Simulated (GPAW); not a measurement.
# Energy-loss spectra of TePb at finite momentum

What would EELS show for TePb at finite q?

Main program and level: GPAW 26.7.0; DFT, LDA, plane-wave PAW (GPAW data sets), scalar-relativistic, RPA, finite momentum transfer.

**1. Starting point**

The structure is cubic, space group Fm-3m (No. 225). The conventional cell has a = 6.462 Å, b = 6.462 Å, c = 6.462 Å, α = 90.00°, β = 90.00°, γ = 90.00°. Pb has 6 Te at 3.23 Å nearest. Nearest to Te lie 6 Pb at 3.23 Å. Farther neighbours and most contacts between anions are not listed.

As a file:

```cif
data_structure
_symmetry_space_group_name_H-M 'P 1'
_symmetry_Int_Tables_number 1
_cell_length_a 4.5693
_cell_length_b 4.5693
_cell_length_c 4.5693
_cell_angle_alpha 60.000
_cell_angle_beta 60.000
_cell_angle_gamma 60.000
_cell_volume 67.46
loop_
_atom_site_label
_atom_site_type_symbol
_atom_site_fract_x
_atom_site_fract_y
_atom_site_fract_z
_atom_site_occupancy
Pb1 Pb 0.00000 0.00000 0.00000 1
Te2 Te 0.50000 0.50000 0.50000 1
```

**2. Bands for the response**

At the fixed density, many empty bands are solved on the mesh of the response, since the spectrum sums over them.

This step: DFT, LDA, plane-wave PAW (GPAW data sets), scalar-relativistic, bands at fixed density (GPAW 26.7.0).

File nscf.py:

```python
from ase.dft.bandgap import bandgap
from gpaw import GPAW, FermiDirac

calc = GPAW('gs.gpw').fixed_density(kpts={'size': (9, 9, 9), 'gamma': True}, nbands=66, convergence={'bands': 60},
                                    occupations=FermiDirac(0.001), txt='nscf.txt')
print('gap (eV)', bandgap(calc, output=None)[0])
print('direct gap (eV)', bandgap(calc, direct=True, output=None)[0])
print('top band over the Fermi level (eV)', min(calc.get_eigenvalues(kpt=k)[59] for k in range(len(calc.get_ibz_k_points()))) - calc.get_fermi_level())
calc.write('full.gpw', mode='all')
```

Run with:

```
$ OMP_NUM_THREADS=1 python nscf.py
```

Numbers of over 12 decimals in the logs are rounded to 6 here.

What it wrote:

```text
Diagonalizing LCAO Hamiltonian
Converting LCAO to pw mode
convergence criteria:
- Maximum integral of absolute [eigenst]ate change: 4e-08 eV^2 / valence electron
maximum number of iterations: 150

SCF iterations
|iter     |      energy | eigst |  dens |
|iter:   1||             | +3.96 |       |
|iter:   2||             | +2.73 |       |
|iter:   3||             | +1.65 |       |
[...]
|iter:  17||             | -7.05 |       |
|iter:  18||             | -7.32 |       |
|iter:  19||             | -7.57c|       |
SCF steps: 19
  __  _  _
 | _ |_)|_||  |
 |__||  | ||/\| - 26.7.0

Versions:
  Python: 3.12.14
  ASE:    3.29.0
  Numpy:  2.5.5
  Scipy:  1.18.1
  Libxc:  7.0.0

Input parameters:
  mode=PW(ecut=500.0),
  convergence={'bands': 60},
  gpts=array([24, 24, 24]),
  kpts=MonkhorstPack(size=(9, 9, 9), gamma=True),
  maxiter=150,
  nbands=66,
  occupations=Occupations(name='fermi-dirac', width=0.001, fixmagmom=False),
  parallel={},
  xc=XC(name='LDA')

--- standard output ---
gap (eV) 0.811050
direct gap (eV) 0.811050
top band over the Fermi level (eV) 36.867654
```

Wall time 2.2 min (1 thread of Arm Neoverse V1, shared host); peak memory 0.22 GiB.

Numbers from this step:

```
gap on the k-mesh      : 0.8111 eV
direct gap on the mesh : 0.8111 eV
```

**3. Loss at finite momentum**

At finite momentum transfer the loss function −Im 1/ε shows plasmons and single-particle transitions.

This step: DFT, LDA, plane-wave PAW (GPAW data sets), scalar-relativistic, RPA, finite momentum transfer (GPAW 26.7.0).

File eels.py:

```python
import numpy as np
from gpaw.response.df import DielectricFunction

df = DielectricFunction('full.gpw', frequencies={'type': 'nonlinear', 'domega0': 0.03, 'omega2': 8},
                        ecut=50,
                        eta=0.15,
                        nbands=60,
                        txt='df.txt')
for i, q_c in enumerate([[0.1111111111, 0.0000000000, 0.0000000000], [0.2222222222, 0.0000000000, 0.0000000000], [0.3333333333, 0.0000000000, 0.0000000000], [0.4444444444, 0.0000000000, 0.0000000000]]):
    df.get_eels_spectrum(xc='RPA', q_c=np.array(q_c), filename=f'eels_{i}.csv')
```

Run with:

```
$ OMP_NUM_THREADS=1 python eels.py
```

What it wrote:

```text
Using integrator: PointIntegrator
NonLinearFrequencyDescriptor(from 0.000 to 58.991 eV, 486 points)
Nonperiodic BCs:  [False False False]
Using integrator: PointIntegrator
NonLinearFrequencyDescriptor(from 0.000 to 58.991 eV, 486 points)
Nonperiodic BCs:  [False False False]

Calculating chi0 body with:
    Ground state adapter containing:
    Number of spins: 1
    Number of kpoints: 729
    Number of irreducible kpoints: 35
    Number of completely occupied states: 10
    Number of partially occupied states: 10

    Linear response parametrization:
    q_c: [0.1111111111, 0.0, 0.0]
    Number of frequency points: 486
    Planewave cutoff: 50.0
    Number of bands: 60
    Number of planewaves: 59
    Broadening (eta): 0.15

Integrating chi0 body.

Symmetries of q_c:
    Direct symmetries (Uq -> q): 6
    Indirect symmetries (TUq -> q): 0
In total 6 allowed symmetries.

165 groups of equivalent kpoints. 77.366255% reduction.

Integral kind: spectral function
```

The job ended after 99 s (1 thread; peak memory 0.31 GiB).

Read-outs, printed or worked out from the files:

- centre of weight of the strongest loss peak in the window: 14.08 eV

The loss function −Im 1/ε(q,E) has structure finer than the step of the table below, so its rows give means over 2 eV, whole bins alone (the curve runs from 0 to 36 eV). Peaks (eV: height): q = 0.19 Å⁻¹ 14.1: 2.51, 18.5: 1.11; q = 0.37 Å⁻¹ 14.8: 2.16, 20.8: 1.19; q = 0.56 Å⁻¹ 8.1: 0.717, 15.2: 1.63, 20.8: 1.31; q = 0.75 Å⁻¹ 8.3: 0.773, 15.4: 1.25, 20.4: 1.53.

The momentum lies along (-0.58, 0.58, 0.58); sum at mesh points, not converged in k. Loss function −Im 1/ε(q,E) against energy loss; means over each step:

| energy loss (eV) | q = 0.19 Å⁻¹ | q = 0.37 Å⁻¹ | q = 0.56 Å⁻¹ | q = 0.75 Å⁻¹ |
| --- | --- | --- | --- | --- |
| 2 | 0.0150 | 0.0139 | 0.0111 | 0.00900 |
| 4 | 0.0672 | 0.0441 | 0.0462 | 0.0504 |
| 6 | 0.281 | 0.217 | 0.120 | 0.116 |
| 8 | 0.364 | 0.484 | 0.574 | 0.495 |
| 10 | 0.614 | 0.551 | 0.499 | 0.491 |
| 12 | 1.20 | 1.01 | 0.799 | 0.603 |
| 14 | 2.13 | 1.77 | 1.32 | 0.930 |
| 16 | 1.20 | 1.34 | 1.35 | 1.13 |
| 18 | 0.858 | 0.923 | 1.03 | 1.09 |
| 20 | 0.907 | 1.03 | 1.23 | 1.43 |
| 22 | 0.764 | 0.809 | 0.878 | 0.990 |
| 24 | 0.461 | 0.451 | 0.460 | 0.501 |
| 26 | 0.369 | 0.357 | 0.351 | 0.369 |
| 28 | 0.285 | 0.279 | 0.278 | 0.292 |
| 30 | 0.196 | 0.206 | 0.218 | 0.231 |
| 32 | 0.169 | 0.176 | 0.184 | 0.191 |
| 34 | 0.154 | 0.159 | 0.163 | 0.169 |

**4. Results**

```yaml
centre_of_weight_of_the_strongest_loss_peak_in_the_window: 14.1 eV
```

At q = 0.19 Å⁻¹ the loss function has distinct maxima near 14.1 eV, 18.5 eV, 19.6 eV and 20.9 eV. Heights and fine structure depend on the k-mesh and the broadening typed. Spin-orbit coupling is left out although heavy atoms are present. The window ends at 36 eV, and stronger loss can lie above it. Excitons are missing, and the LDA gap sets the onset of loss too low as a rule.

[Machine, clock and banner lines and Python warnings are left out of the logs.]

[Logs are printed without paths, hosts, clocks, repeated set-up lines and the standing remarks that a program may print on its own settings, such as how far it seeks lower states.]

[Hosts, paths, dates, database ids (printed as entryN), source tags and the programs' standing remarks are cut or masked in the printed files.]
